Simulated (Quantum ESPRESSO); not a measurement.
## MgS (Niningerite): the LO frequency by hand

How high does the longitudinal optical mode of MgS (Niningerite) lie, given the transverse one, the Born charge and ε∞?

Method: DFT LDA, scalar-relativistic, plane waves, JTH PAW pseudopotentials, in Quantum ESPRESSO 7.5.

**1. Set-up**

Symmetry: Fm-3m, No. 225, cubic system. Conventional cell: a = 5.133 Å, b = 5.133 Å, c = 5.133 Å, α = 90.00°, β = 90.00°, γ = 90.00°. Nearest to Mg lie 6 S at 2.57 Å. Nearest to S lie 6 Mg at 2.57 Å. Farther neighbours and most contacts between anions are not listed.

Coordinates:

```cif
data_structure
_symmetry_space_group_name_H-M 'P 1'
_symmetry_Int_Tables_number 1
_cell_length_a 3.6293
_cell_length_b 3.6293
_cell_length_c 3.6293
_cell_angle_alpha 60.000
_cell_angle_beta 60.000
_cell_angle_gamma 60.000
_cell_volume 33.80
loop_
_atom_site_label
_atom_site_type_symbol
_atom_site_fract_x
_atom_site_fract_y
_atom_site_fract_z
_atom_site_occupancy
Mg1 Mg 0.00000 0.00000 0.00000 1
S2 S 0.50000 0.50000 0.50000 1
```

This is the cell after its relaxation at this level of theory, not the database cell from which that began.

**2. What the response run gave**

A linear-response run on the relaxed cell, with the response to an electric field; only its zone-centre results are used. Cutoff 60 Ry, k mesh 8×8×8.

Log:

```text
[banners, grids, parts of the stress and lines that vanish by symmetry left out]
Program PHONON v.7.5
     Reading xml data from directory:

[...]
Exchange-correlation= PW
                           (   1   4   0   0   0   0   0)
[...]
kinetic-energy cut-off    =      60.0000  Ry
     charge density cut-off    =     480.0000  Ry
     convergence threshold     =      1.0E-18
[...]
Exchange-correlation= PW
                           (   1   4   0   0   0   0   0)
[...]
q = (   0.0000000   0.0000000   0.0000000 )
     49 Sym.Ops. (with q -> -q+G )
     G cutoff =  571.9103  (  40533 G-vectors)     FFT grid: ( 48, 48, 48)
     G cutoff =  285.9551  (  14331 G-vectors)  smooth grid: ( 36, 36, 36)
     number of k points=    29
[...]
Mode symmetry, O_h (m-3m)  point group:
[...]
Dielectric constant
[...]
End of electric fields calculation
          Dielectric constant in cartesian axis
          (       5.615832129      -0.000000000      -0.000000000 )
          (      -0.000000000       5.615832129       0.000000000 )
          (      -0.000000000       0.000000000       5.615832129 )
          Effective charges (d Force / dE) in cartesian axis without acoustic sum rule applied (asr)
           atom    1  Mg    Mean Z*:        2.28467
      Ex  (        2.28467        0.00000       -0.00000 )
      Ey  (       -0.00000        2.28467       -0.00000 )
      Ez  (        0.00000        0.00000        2.28467 )
           atom    2  S     Mean Z*:       -2.30158
      Ex  (       -2.30158        0.00000        0.00000 )
      Ey  (        0.00000       -2.30158       -0.00000 )
      Ez  (        0.00000       -0.00000       -2.30158 )
          Effective charges Sum: Mean:       -0.01691
[...]
Effective charges (d Force / dE) in cartesian axis with asr applied:
           atom    1  Mg    Mean Z*:        2.29312
[...]
atom    2  S     Mean Z*:       -2.29312
[...]
Representation #   1 modes #   1   2   3
[...]
End of self-consistent calculation
     Convergence has been achieved
     Representation #   2 modes #   4   5   6
[...]
End of self-consistent calculation
     Convergence has been achieved
[...]
Dielectric constant in cartesian axis
          (       5.615832129      -0.000000000      -0.000000000 )
          (      -0.000000000       5.615832129       0.000000000 )
          (      -0.000000000       0.000000000       5.615832129 )
          Effective charges (d Force / dE) in cartesian axis without acoustic sum rule applied (asr)
           atom    1  Mg    Mean Z*:        2.28467
      Ex  (        2.28467        0.00000       -0.00000 )
      Ey  (       -0.00000        2.28467       -0.00000 )
      Ez  (        0.00000        0.00000        2.28467 )
           atom    2  S     Mean Z*:       -2.30158
      Ex  (       -2.30158        0.00000        0.00000 )
      Ey  (        0.00000       -2.30158       -0.00000 )
      Ez  (        0.00000       -0.00000       -2.30158 )
          Effective charges Sum: Mean:       -0.01691
[...]
Effective charges (d Force / dE) in cartesian axis with asr applied:
           atom    1  Mg    Mean Z*:        2.29312
[...]
atom    2  S     Mean Z*:       -2.29312
[...]
q = (    0.000000000   0.000000000   0.000000000 )
[...]
freq (    1) =       0.085712 [THz] =       2.859056 [cm-1]
     freq (    2) =       0.085712 [THz] =       2.859056 [cm-1]
     freq (    3) =       0.085712 [THz] =       2.859056 [cm-1]
     freq (    4) =       7.582844 [THz] =     252.936464 [cm-1]
     freq (    5) =       7.582844 [THz] =     252.936464 [cm-1]
     freq (    6) =       7.582844 [THz] =     252.936464 [cm-1]
[...]
Mode symmetry, O_h (m-3m)  point group:
     freq (   1-   3) =          2.9  [cm-1]   --> T_1u G_15  G_4- I
     freq (   4-   6) =        252.9  [cm-1]   --> T_1u G_15  G_4- I

   JOB DONE.
```

```
                       quantity   value
             cell volume Ω (Å³)  33.803
                 mass of Mg (u)  24.305
                  mass of S (u)  32.060
     Born charge of Mg, raw (e)   2.285
      Born charge of S, raw (e)  -2.302
                             ε∞   5.616
ω(TO) after the sum rule (cm⁻¹)   252.9
```

**3. The calculation**

The charges must sum to zero over the cell; taking off their mean, -0.008 e, leaves Z* = 2.293 e on Mg. In the polar mode Mg moves against S, so the reduced mass is μ = 24.30 × 32.06 / 56.37 = 13.825 u.

A longitudinal wave builds up a field that adds to the restoring force: ω(LO)² = ω(TO)² + 4π Z*² / (μ Ω ε∞), in Hartree atomic units. With μ = 25201 electron masses and Ω = 228.12 bohr³ the second term is 2.0469e-06 Ha², or 98598 cm⁻² (1 Ha = 219474.6 cm⁻¹).

So ω(LO) = √(63969 + 98598) = 403.2 cm⁻¹, and by the Lyddane-Sachs-Teller relation ε₀ = ε∞ (ω(LO)/ω(TO))² = 14.27.

**4. Check against the program**

The analysis program adds the same non-analytic term to the full matrix, here for q along (1 0 0).

Log:

```text
[banner, memory and clock lines left out]
Program DYNMAT v.7.5

     Reading Dynamical Matrix from file g.dyn
     ...Force constants read
     ...epsilon and Z* read

     Polarizability (A^3 units)
     multiply by 0.393916 for Clausius-Mossotti correction
        12.416469   -0.000000   -0.000000
        -0.000000   12.416469    0.000000
        -0.000000    0.000000   12.416469

     IR activities are in (D/A)^2/amu units

# mode   [cm-1]    [THz]      IR
    1     -0.00   -0.0000    0.0000
    2     -0.00   -0.0000    0.0000
    3     -0.00   -0.0000    0.0000
    4    252.92    7.5823    8.7755
    5    252.92    7.5823    8.7755
    6    403.19   12.0873    8.7755
```

ε₀ comes from the program's run without a direction of q.

```
    quantity  by hand  program
ω(LO) (cm⁻¹)    403.2    403.2
          ε₀    14.27    14.27
```

**5. Summary of results**

```json
{
  "TO mode": "252.9 cm⁻¹",
  "LO mode": "403.2 cm⁻¹",
  "static dielectric constant": "14.27"
}
```

**Reading.** The LO mode of MgS (Niningerite) lies at 403 cm⁻¹, 150 cm⁻¹ above the TO mode; the formula meets the program within 0.1 cm⁻¹, as it must for a cubic crystal with one polar mode. ω(LO)² − ω(TO)² goes with Z*²/ε∞: an error of 5 % in ε∞ would move the LO mode by 5.9 cm⁻¹, and semilocal functionals tend to overestimate ε∞. The raw charges miss their sum by 0.017 e, a sign that the k mesh is short for the field response, so ε∞ may be some per cent too high. These are harmonic values at zero temperature, at the volume of this functional, for the structure held cubic; stability elsewhere in the zone is no part of this calculation.

Wall times in the study that this comes from, which may hold more runs than are used here (LDA, MgS, 2 atoms, k-mesh 8×8×8, cutoff 60 Ry), on shared hosts:

| program | run | hardware | runs | wall time |
| --- | --- | --- | --- | --- |
| Quantum ESPRESSO's pw.x | SCF | 4 MPI ranks of Intel Xeon Platinum 8488C (Sapphire Rapids) | 1 | 4.7 s |
| Quantum ESPRESSO's ph.x | phonons by linear response | 4 MPI ranks of Intel Xeon Platinum 8488C (Sapphire Rapids) | 1 | 60 s |
| Quantum ESPRESSO's dynmat.x | zone-centre modes, IR and Raman | 1 thread of Intel Xeon Platinum 8488C (Sapphire Rapids) | 2 | 0.73 to 0.77 s each |

Each time is that of one step. Some steps read the files of earlier runs, which need not all be listed here.

[Host names and launcher messages were left out of these logs when they were recorded.]

[Logs are printed without paths, hosts, clocks, repeated set-up lines and the standing remarks that a program may print on its own settings, such as how far it seeks lower states.]

[Hosts, paths, dates, database ids (printed as entryN), source tags and the programs' standing remarks are cut or masked in the printed files.]
